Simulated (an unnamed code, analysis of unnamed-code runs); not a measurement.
**Charge state +1 of H_O in LiLaO2 (P2_1/c)**

Wanted: the geometry of H_O at charge +1 in LiLaO2 (P2_1/c), and the states that it brings. We take a cell of 64 host atoms with 1 O taken out and 1 H put in.

Calculated with the unnamed code; plane-wave PAW DFT, PBEsol; relaxation and single points of a defect supercell at fixed charge in a uniform background.

### 1. Starting point

The cell holds 64 atoms: 16 Li, 16 La, 31 O and 1 H. Cell: a = 10.981 Å, b = 9.563 Å, c = 10.981 Å, α = 111.2°, β = 111.8°, γ = 111.1°. It derives from LiLaO2 (space group P2_1/c). Nearest the centre at fractional (0.417, 0.315, 0.529): H57 at 0.00 Å, Li1 at 1.91 Å, Li7 at 1.99 Å, La23 at 2.41 Å, La25 at 2.45 Å, La17 at 2.50 Å, Li12 at 2.87 Å, O40 at 3.02 Å. The cell carries charge +1.

Screening for the image-charge correction: ε∞ = (4.50, 4.58, 4.51), ε0 = principal values (19.87, 20.07, 24.42), from a response run on this crystal (DFPT, PBEsol) at that run's own cell.

The cell's shortest repeat is 9.6 Å.

### 2. Geometry, PBEsol

Each atom starts 0.08 Å or so off its site in a random direction. Forces are taken at the zone centre alone. The cell holds 1 electron fewer than the neutral one, with a uniform background that keeps it neutral on the whole.

Contents of qp1.relax_smeared/input.yaml:

```yaml
crystal:
  lattice:
    - [-7.10172383, 6.15869257, 5.67639954]
    - [4.55785073, -6.15869257, 5.72242795]
    - [7.10172383, 6.15869257, -5.67639954]
  atoms:
    - { symbol: Li, position: [0.33570452, 0.3238903, 0.34722589] }
    - { symbol: Li, position: [0.33570452, 0.8238903, 0.84722589] }
    - { symbol: Li, position: [0.83570452, 0.3238903, 0.84722589] }
    - { symbol: Li, position: [0.83570452, 0.8238903, 0.34722589] }
    - { symbol: Li, position: [0.02333559, 0.4261097, 0.26181421] }
    - { symbol: Li, position: [0.02333559, 0.9261097, 0.76181421] }
    - { symbol: Li, position: [0.52333559, 0.4261097, 0.76181421] }
    - { symbol: Li, position: [0.52333559, 0.9261097, 0.26181421] }
    - { symbol: Li, position: [0.16429548, 0.1761097, 0.65277411] }
    - { symbol: Li, position: [0.16429548, 0.6761097, 0.15277411] }
    - { symbol: Li, position: [0.66429548, 0.1761097, 0.15277411] }
    - { symbol: Li, position: [0.66429548, 0.6761097, 0.65277411] }
    - { symbol: Li, position: [0.47666441, 0.0738903, 0.73818579] }
    - { symbol: Li, position: [0.47666441, 0.5738903, 0.23818579] }
    - { symbol: Li, position: [0.97666441, 0.0738903, 0.23818579] }
    - { symbol: Li, position: [0.97666441, 0.5738903, 0.73818579] }
    - { symbol: La, position: [0.31346854, 0.49787746, 0.61403179] }
    - { symbol: La, position: [0.31346854, 0.99787746, 0.11403179] }
    - { symbol: La, position: [0.81346854, 0.49787746, 0.11403179] }
    - { symbol: La, position: [0.81346854, 0.99787746, 0.61403179] }
    - { symbol: La, position: [0.11615433, 0.25212254, 0.06559107] }
    - { symbol: La, position: [0.11615433, 0.75212254, 0.56559107] }
    - { symbol: La, position: [0.61615433, 0.25212254, 0.56559107] }
    - { symbol: La, position: [0.61615433, 0.75212254, 0.06559107] }
    - { symbol: La, position: [0.18653146, 0.00212254, 0.38596821] }
    - { symbol: La, position: [0.18653146, 0.50212254, 0.88596821] }
    - { symbol: La, position: [0.68653146, 0.00212254, 0.88596821] }
    - { symbol: La, position: [0.68653146, 0.50212254, 0.38596821] }
    - { symbol: La, position: [0.38384567, 0.24787746, 0.93440893] }
    - { symbol: La, position: [0.38384567, 0.74787746, 0.43440893] }
    - { symbol: La, position: [0.88384567, 0.24787746, 0.43440893] }
    - { symbol: La, position: [0.88384567, 0.74787746, 0.93440893] }
    - { symbol: O, position: [0.12729314, 0.05250471, 0.16469353] }
    - { symbol: O, position: [0.12729314, 0.55250471, 0.66469353] }
    - { symbol: O, position: [0.62729314, 0.05250471, 0.66469353] }
    - { symbol: O, position: [0.62729314, 0.55250471, 0.16469353] }
    - { symbol: O, position: [0.11218881, 0.19749529, 0.82478842] }
    - { symbol: O, position: [0.11218881, 0.69749529, 0.32478842] }
    - { symbol: O, position: [0.61218881, 0.19749529, 0.32478842] }
    - { symbol: O, position: [0.61218881, 0.69749529, 0.82478842] }
    - { symbol: O, position: [0.37270686, 0.44749529, 0.83530647] }
    - { symbol: O, position: [0.37270686, 0.94749529, 0.33530647] }
    - { symbol: O, position: [0.87270686, 0.44749529, 0.33530647] }
    - { symbol: O, position: [0.87270686, 0.94749529, 0.83530647] }
    - { symbol: O, position: [0.38781119, 0.30250471, 0.17521158] }
    - { symbol: O, position: [0.38781119, 0.80250471, 0.67521158] }
    - { symbol: O, position: [0.88781119, 0.30250471, 0.67521158] }
    - { symbol: O, position: [0.88781119, 0.80250471, 0.17521158] }
    - { symbol: O, position: [0.08328271, 0.18499896, 0.47130777] }
    - { symbol: O, position: [0.08328271, 0.68499896, 0.97130777] }
    - { symbol: O, position: [0.58328271, 0.18499896, 0.97130777] }
    - { symbol: O, position: [0.58328271, 0.68499896, 0.47130777] }
    - { symbol: O, position: [0.28630881, 0.06500104, 0.64828375] }
    - { symbol: O, position: [0.28630881, 0.56500104, 0.14828375] }
    - { symbol: O, position: [0.78630881, 0.06500104, 0.14828375] }
    - { symbol: O, position: [0.78630881, 0.56500104, 0.64828375] }
    - { symbol: H, position: [0.41671729, 0.31500104, 0.52869223] }
    - { symbol: O, position: [0.41671729, 0.81500104, 0.02869223] }
    - { symbol: O, position: [0.91671729, 0.31500104, 0.02869223] }
    - { symbol: O, position: [0.91671729, 0.81500104, 0.52869223] }
    - { symbol: O, position: [0.21369119, 0.43499896, 0.35171625] }
    - { symbol: O, position: [0.21369119, 0.93499896, 0.85171625] }
    - { symbol: O, position: [0.71369119, 0.43499896, 0.85171625] }
    - { symbol: O, position: [0.71369119, 0.93499896, 0.35171625] }
  host:
    repeats: [1, 1, 1]
    atoms:
      - { symbol: Li, position: [0.33570452, 0.3238903, 0.34722589] }
      - { symbol: Li, position: [0.33570452, 0.8238903, 0.84722589] }
      # ... 62 more atoms of the perfect host
total_charge: 1
basis:
  ecutwfc: 420
  xc_grid: 2
hamiltonian:
  xc: pbesol
kpoints:
  mp_grid: { grid: [1, 1, 1] }
scf:
  occupations: { method: fermi_dirac, width: 0.01 }
  max_iter: 80
output:
  forces: true
  charged_corrections:
    epsilon: [4.5, 4.58, 4.51]
    static_epsilon: [[20.94, 0.0, 1.74], [0.0, 19.87, 0.0], [1.74, 0.0, 23.55]]
    defect_position: [0.416717, 0.315001, 0.528692]
relax:
  f_tol: 0.01
  max_steps: 80
  random_displacement: { amplitude: 0.08, seed: 9696 }
checkpoint:
  write: "../qp1.relax_smeared.run"
  compress: false
  write_wavefunctions: true
  write_every: 100000
```

Launch:

```sh
$ dft run input.yaml --threads 4 --pin off --max-ram 7536MiB --backend cpu --events-out ev --progress --plain --runs-dir out
```

Numbers of over 12 decimals in the logs are rounded to 6 here.

What it wrote:

```text
[... repeated set-up lines and file paths are left out, and long positions are rounded to six places ...]
Engine: dft, x86_64-unknown-linux-gnu
Pseudopotentials: kind: paw
Pseudopotential: Li, paw, valence charge 3, recommended cutoff 420 eV (normal), Li.paw
Pseudopotential: La, paw, valence charge 11, recommended cutoff 420 eV (normal), La.paw
Pseudopotential: O, paw, valence charge 6, recommended cutoff 420 eV (normal), O.paw
Pseudopotential: H, paw, valence charge 1, recommended cutoff 420 eV (normal), H.paw
Functional definition: PBEsol
  exchange = pbesol_x
  correlation = pbesol_c
Crystal: 64 atoms, lattice volume = 819.245 Å³
Basis set: ecut = 420 eV, 16015 PW (Γ), exchange–correlation on 150×128×150 points (8 copies of the dense FFT grid, shifted against one another)
Bands: 269, of which v1, the nominal top of the filled ones, is band 205 counted from 1 (204 counted from 0)
Symmetry: 1 space group operations
k-points: 1
Non-local potential: Li, projectors of the file, l = 0: 3, l = 1: 2, l = 2: 1
Non-local potential: La, projectors of the file, l = 0: 3, l = 1: 2, l = 2: 2, l = 3: 3
Non-local potential: O, projectors of the file, l = 0: 2, l = 1: 2, l = 2: 1
Non-local potential: H, projectors of the file, l = 0: 2, l = 1: 1
PAW form: soft (Blöchl's): semilocal exchange-correlation on the pseudo side does not see the compensation charge
PAW frozen core: La, regenerated for the run's functional, and the local potential with it (the file was generated under x = pbe(κ = 0.804, μ = 0.219515), c = pbe(β = 0.066725))
PAW frozen core: O, regenerated for the run's functional, and the local potential with it (the file was generated under x = pbe(κ = 0.804, μ = 0.219515), c = pbe(β = 0.066725))
PAW one-centre angular grid: Li, 110 points (default); XC on 64 Gauss nodes
PAW one-centre angular grid: La, 590 points (default); XC on 64 Gauss nodes
PAW one-centre angular grid: O, 110 points (default); XC on 64 Gauss nodes
PAW one-centre angular grid: H, 110 points (default); XC on 64 Gauss nodes
Initial density: superposition of atomic densities (neutral atoms scaled as one to the charged cell's electrons: chi_scale 0, normalization atom), corrected by the library's trained network
Initial wavefunctions: pseudopotential atomic-orbital guess
Functional: x = pbesol(κ = 0.804, μ = 0.123457), c = pbesol(β = 0.046)
SCF iter   1: F=—  HF=-119338.492323 eV  |F-HF|=—  |Δ(HF+E_count)|=         —  Δρ=1.05e-2  dr2=8.66e-1  ethr=1.77e-3  ⟨swp⟩=7.0  Hψ=1051  notcnv=0  defer=47
preconditioner: auto → Resta (q_TF=auto, 2.431 Å⁻¹)  ε∞=5.0  [insulator: Δε(μ)=2.943 eV  Ē_g=12.024 eV  σ=0.010 eV  W_gap=1.00  n_scr=194 (ndim 8)  ℏωp=24.1 eV  f_vac=0.000  D(μ)=0.00/eV (n_scr^D=0)  ε∞_Penn≈5.0]
SCF iter   2: F=—  HF=-119338.326453 eV  |F-HF|=—  |Δ(HF+E_count)|=   1.66e-1  Δρ=3.89e-3  dr2=9.63e-2  ethr=2.11e-4  ⟨swp⟩=3.0  Hψ=473  notcnv=0  defer=60
SCF iter   3: F=—  HF=-119338.309051 eV  |F-HF|=—  |Δ(HF+E_count)|=   1.74e-2  Δρ=1.24e-3  dr2=1.55e-2  ethr=2.35e-5  ⟨swp⟩=3.0  Hψ=311  notcnv=0  defer=60
SCF iter   4: F=—  HF=-119338.307722 eV  |F-HF|=—  |Δ(HF+E_count)|=   1.33e-3  Δρ=3.75e-4  dr2=1.41e-3  ethr=3.79e-6  ⟨swp⟩=4.0  Hψ=425  notcnv=0  defer=60
SCF iter   5: F=—  HF=-119338.308022 eV  |F-HF|=—  |Δ(HF+E_count)|=   2.99e-4  Δρ=2.79e-4  dr2=5.99e-4  ethr=3.44e-7  ⟨swp⟩=2.0  Hψ=443  notcnv=0  defer=60
SCF iter   6: F=—  HF=-119338.307922 eV  |F-HF|=—  |Δ(HF+E_count)|=   9.96e-5  Δρ=4.60e-5  dr2=1.59e-5  ethr=1.46e-7  ⟨swp⟩=2.0  Hψ=352  notcnv=0  defer=60
SCF iter   7: F=—  HF=-119338.307927 eV  |F-HF|=—  |Δ(HF+E_count)|=   4.73e-6  Δρ=1.74e-5  dr2=2.51e-6  ethr=6.10e-10  ⟨swp⟩=4.0  Hψ=888  notcnv=0
SCF iter   8: F=-119338.307926 eV  HF=-119338.307927 eV  |F-HF|=1.12e-6  |Δ(HF+E_count)|=   3.64e-7  Δρ=1.42e-5  dr2=1.45e-6  ethr=6.10e-10  ⟨swp⟩=4.0  Hψ=756  notcnv=0
SCF 1 converged in 8 iterations: F = -119338.307926 eV  dr2 = 1.45e-6
  greatest PAW one-centre occupation: 1.000 electrons in one spin orbital (limit 2), on the Li atom at site 7 (counted from 0), in its partial waves of l = 0
relax step   1: F+E_penalty+E_count = -119338.30792625 eV  Δ(F+E_penalty+E_count) = +0.000e0 eV  max|allowed force component| = 2.073e0 eV/Å  Δτ_max = 0.0000 Å  (8 SCF iters, dr2 threshold 2.50e-6 eV, accepted)
[... the SCF cycles and remarks between the steps are left out from here to the last step ...]
relax step   2: F+E_penalty+E_count = -119339.90273097 eV  Δ(F+E_penalty+E_count) = -1.595e0 eV  max|allowed force component| = 6.179e-1 eV/Å  Δτ_max = 0.1966 Å  (7 SCF iters, dr2 threshold 1.00e-4 eV, accepted)
relax step   3: F+E_penalty+E_count = -119340.15295261 eV  Δ(F+E_penalty+E_count) = -2.502e-1 eV  max|allowed force component| = 4.058e-1 eV/Å  Δτ_max = 0.0530 Å  (5 SCF iters, dr2 threshold 2.39e-5 eV, accepted)
relax step   4: F+E_penalty+E_count = -119340.30065484 eV  Δ(F+E_penalty+E_count) = -1.477e-1 eV  max|allowed force component| = 4.425e-1 eV/Å  Δτ_max = 0.2000 Å  (7 SCF iters, dr2 threshold 1.46e-5 eV, accepted)
relax step   5: F+E_penalty+E_count = -119340.36783636 eV  Δ(F+E_penalty+E_count) = -6.718e-2 eV  max|allowed force component| = 2.357e-1 eV/Å  Δτ_max = 0.2000 Å  (5 SCF iters, dr2 threshold 8.44e-5 eV, accepted)
relax step   6: F+E_penalty+E_count = -119340.38743218 eV  Δ(F+E_penalty+E_count) = -1.960e-2 eV  max|allowed force component| = 9.809e-2 eV/Å  Δτ_max = 0.0910 Å  (5 SCF iters, dr2 threshold 1.58e-5 eV, accepted)
relax step   7: F+E_penalty+E_count = -119340.37415718 eV  Δ(F+E_penalty+E_count) = +1.327e-2 eV  max|allowed force component| = 1.897e-1 eV/Å  Δτ_max = 0.1855 Å  (7 SCF iters, dr2 threshold 1.67e-6 eV, rejected (line search))
relax step   8: F+E_penalty+E_count = -119340.39228243 eV  Δ(F+E_penalty+E_count) = -4.850e-3 eV  max|allowed force component| = 4.340e-2 eV/Å  Δτ_max = 0.0928 Å  (8 SCF iters, accepted)
relax step   9: F+E_penalty+E_count = -119340.39554773 eV  Δ(F+E_penalty+E_count) = -3.265e-3 eV  max|allowed force component| = 2.215e-2 eV/Å  Δτ_max = 0.0533 Å  (7 SCF iters, dr2 threshold 3.26e-7 eV, accepted)
SCF iter   1: F=—  HF=-119340.396075 eV  |F-HF|=—  |Δ(HF+E_count)|=         —  Δρ=5.16e-4  dr2=2.24e-3  ethr=5.86e-6  ⟨swp⟩=5.0  Hψ=748  notcnv=0  defer=57
SCF iter   2: F=—  HF=-119340.395796 eV  |F-HF|=—  |Δ(HF+E_count)|=   2.79e-4  Δρ=2.86e-4  dr2=7.29e-4  ethr=5.45e-7  ⟨swp⟩=2.0  Hψ=311  notcnv=0  defer=57
SCF iter   3: F=—  HF=-119340.395728 eV  |F-HF|=—  |Δ(HF+E_count)|=   6.74e-5  Δρ=2.14e-4  dr2=3.55e-4  ethr=1.78e-7  ⟨swp⟩=2.0  Hψ=417  notcnv=0  defer=57
SCF iter   4: F=—  HF=-119340.395650 eV  |F-HF|=—  |Δ(HF+E_count)|=   7.83e-5  Δρ=3.14e-5  dr2=8.26e-6  ethr=8.67e-8  ⟨swp⟩=2.0  Hψ=355  notcnv=0  defer=57
SCF iter   5: F=—  HF=-119340.396033 eV  |F-HF|=—  |Δ(HF+E_count)|=   3.83e-4  Δρ=8.54e-6  dr2=5.99e-7  ethr=2.01e-9  ⟨swp⟩=2.0  Hψ=417  notcnv=0  defer=57
SCF iter   6: F=—  HF=-119340.396034 eV  |F-HF|=—  |Δ(HF+E_count)|=   2.81e-7  Δρ=8.21e-6  dr2=4.78e-7  ethr=2.44e-11  ⟨swp⟩=5.0  Hψ=910  notcnv=0
SCF iter   7: F=-119340.396034 eV  HF=-119340.396034 eV  |F-HF|=2.71e-9  |Δ(HF+E_count)|=   8.83e-8  Δρ=1.37e-6  dr2=1.42e-8  ethr=2.44e-11  ⟨swp⟩=3.0  Hψ=828  notcnv=0
SCF 10 converged in 7 iterations: F = -119340.396034 eV  dr2 = 1.42e-8
relax step  10: F+E_penalty+E_count = -119340.39603357 eV  Δ(F+E_penalty+E_count) = -4.858e-4 eV  max|allowed force component| = 8.945e-3 eV/Å  Δτ_max = 0.0212 Å  (7 SCF iters, accepted)
NSCF: frozen V_eff on 1 k-points
the band table was solved once a step of the walk had ended and its energy, with any forces and stress, was formed, with the checks that follow a solve (1293 applications of the Hamiltonian). They found nothing against the state; [...]
SCF converged after 7 iterations
Free energy (F): -119340.396034 eV
Harris-Foulkes:  -119340.396034 eV  (|F-HF|=2.71e-9)
Internal energy: -119340.396034 eV  (E = F + TS)
E sigma→0 (E₀):  -119340.396034 eV
Fermi energy:    10.379879 eV
--- Per-component energies (eV) ---
  E_band       = -1304.817861
  E_kinetic    = 8895.488881
  E_local      = -16118.624480  (includes V_loc(G=0)·N_el)
  E_nonlocal   = 2535.201257
  E_hartree    = 5629.390294
  E_xc         = -4686.394807
  E_vxc        = -5533.100500  (∫ρ·V_xc dr)
  E_paw        = -90302.327528  (= ΣΔE_a)
  E_vpaw       = -2342.636166  (= ΣTr[D̂ρ^β])
  E_aug_tail   = 0.073834  (compensation charges beyond the density's cutoff)
  E_ewald      = -25297.009561
  E_core_change = 3.806076  (= ΣΔE_core)
  E_smearing   = -0.000000  (= −TS)
  E_closure    = 0.000000  (closes the sum)
  E_deformation_potential = 20.539276  (in the stress; not in F)
  Σ components = -119340.396034   (vs F -119340.396034, Δ=0.00e0)
--- Forces (eV/Å), atoms counted from 1 ---
  atom   1  Li    -0.00424732    -0.00703263     0.00004316
  atom   2  Li    -0.00080249     0.00057777    -0.00106899
  [... 4 atoms left out ...]
  atom   7  Li    -0.00092878     0.00179093     0.00052199
  [... 4 atoms left out ...]
  atom  12  Li    -0.00040878     0.00058050     0.00123756
  [... 4 atoms left out ...]
  atom  17  La     0.00014436    -0.00361075    -0.00076833
  [... 5 atoms left out ...]
  atom  23  La    -0.00432806    -0.00612973     0.00243034
  [... 1 atom left out ...]
  atom  25  La    -0.00406974    -0.00419475    -0.00325800
  [... 14 atoms left out ...]
  atom  40  O      0.00365723    -0.00205670     0.00500408
  [... 1 atom left out ...]
  atom  42  O     -0.00226340     0.00300569     0.00007343
  [... 6 atoms left out ...]
  atom  49  O      0.00234634     0.00112086     0.00176622
  [... 7 atoms left out ...]
  atom  57  H      0.00453877    -0.00302441    -0.00116333
  [... 7 atoms left out ...]
  max |Σ_I F_I| component: 4.60e-5 eV/Å
--- Charged-cell corrections in eV (Makov–Payne, q = +1.000 e, ε = [[20.940, 0.000, 1.740], [0.000, 19.870, 0.000], [1.740, 0.000, 23.550]]) ---
  F (periodic)     = -119340.396034  (uncorrected; the corrections below are reported, never added to it)
  E_corr1          = +0.103348  (monopole, q²α_M/2ε̄L, of the cell on which ε is isotropic)
  F Makov-Payne    = -119340.292685  (F + E_corr1; no measured alignment; for a localised charge, not one spread in a band: unchecked)
  no potential alignment in this run, which stands beside a crystal: run the host's input off dft write-host-input, and read the two finished runs by dft place-levels (neither reads a slab, a wire or a sheet, whose cell leaves a vacuum)
--- Band table (eV) ---
  k-point 0: bands = ["-34.3335", "-34.2933", "-34.0761", "-34.0322", [... 261 left out ...] "13.9699", "13.9745", "13.9844", "13.9928"]
--- Relaxed structure (10 steps of the walk, 9 accepted, 0 SCFs on fresh bases) ---
  F+E_penalty+E_count = -119340.39603357 eV   max|allowed force component| = 8.945e-3 eV/Å
  atoms:
    - { symbol: Li, position: [0.336148, 0.330916, 0.343181] }
    - { symbol: Li, position: [0.349035, 0.845507, 0.857789] }
    [... 4 atoms left out ...]
    - { symbol: Li, position: [0.524331, 0.431363, 0.772619] }
    [... 4 atoms left out ...]
    - { symbol: Li, position: [0.669336, 0.682754, 0.656153] }
    [... 4 atoms left out ...]
    - { symbol: La, position: [0.311553, 0.509272, 0.620810] }
    [... 5 atoms left out ...]
    - { symbol: La, position: [0.625553, 0.247780, 0.570014] }
    [... 1 atom left out ...]
    - { symbol: La, position: [0.174849, -0.012224, 0.378745] }
    [... 14 atoms left out ...]
    - { symbol: O, position: [0.607310, 0.690074, 0.818193] }
    [... 1 atom left out ...]
    - { symbol: O, position: [0.373408, 0.955983, 0.342149] }
    [... 6 atoms left out ...]
    - { symbol: O, position: [0.091407, 0.191222, 0.472054] }
    [... 7 atoms left out ...]
    - { symbol: H, position: [0.417367, 0.320154, 0.525609] }
    [... 7 atoms left out ...]
```

Run time: 72 s. Hardware: 4 threads of Intel Xeon Platinum 8375C at 2.90GHz (Ice Lake), shared host; peak memory 1.1 GiB.

Step by step:

```
step  energy less that of the first step (eV)  largest force component (eV/Å)
   1                                   0.0000                          2.0725
   2                                  -1.5948                          0.6179
   3                                  -1.8450                          0.4058
   4                                  -1.9927                          0.4425
   5                                  -2.0599                          0.2357
   6                                  -2.0795                          0.0981
   7                                  -2.0662                          0.1897
   8                                  -2.0844                          0.0434
   9                                  -2.0876                          0.0222
  10                                  -2.0881                          0.0089
```

Relaxation step 7 was tried and not accepted.

The atoms that moved most (Å, from the sites as typed, ahead of the random displacement, the mean shift of all atoms taken out):

```csv
atom,dx,dy,dz,length
Li2,0.072,0.008,0.142,0.160
Li15,0.019,-0.011,0.147,0.149
La23,-0.062,0.106,0.006,0.123
La17,0.107,-0.046,0.019,0.118
La25,-0.040,-0.034,-0.105,0.117
Li1,-0.007,-0.071,0.069,0.099
Li7,0.087,0.035,-0.023,0.096
Li10,-0.021,-0.013,-0.087,0.090
```

The largest force component ends at 0.0089 eV/Å, within the tolerance of 0.01 eV/Å. The energy fell by 2.09 eV, counted from the randomly displaced start.

Neighbours of H57 at the end:

```csv
atom,distance (Å)
Li1,1.926
Li7,2.125
La23,2.550
La17,2.600
La25,2.608
Li12,2.878
O40,2.944
O42,3.067
O49,3.068
O33,3.096
```

[end of part 1 of 2]

[Logs are printed without paths, hosts, clocks, repeated set-up lines and the standing remarks that a program may print on its own settings, such as how far it seeks lower states.]

[Hosts, paths, dates, database ids (printed as entryN), source tags and the programs' standing remarks are cut or masked in the printed files.]

[A defect's name tells the site on which it was built; relaxed atoms can leave that site.]

[For some hosts the program warned that the k-mesh of the response run may be too coarse for force constants and the static dielectric constant; such warnings are not shown here.]
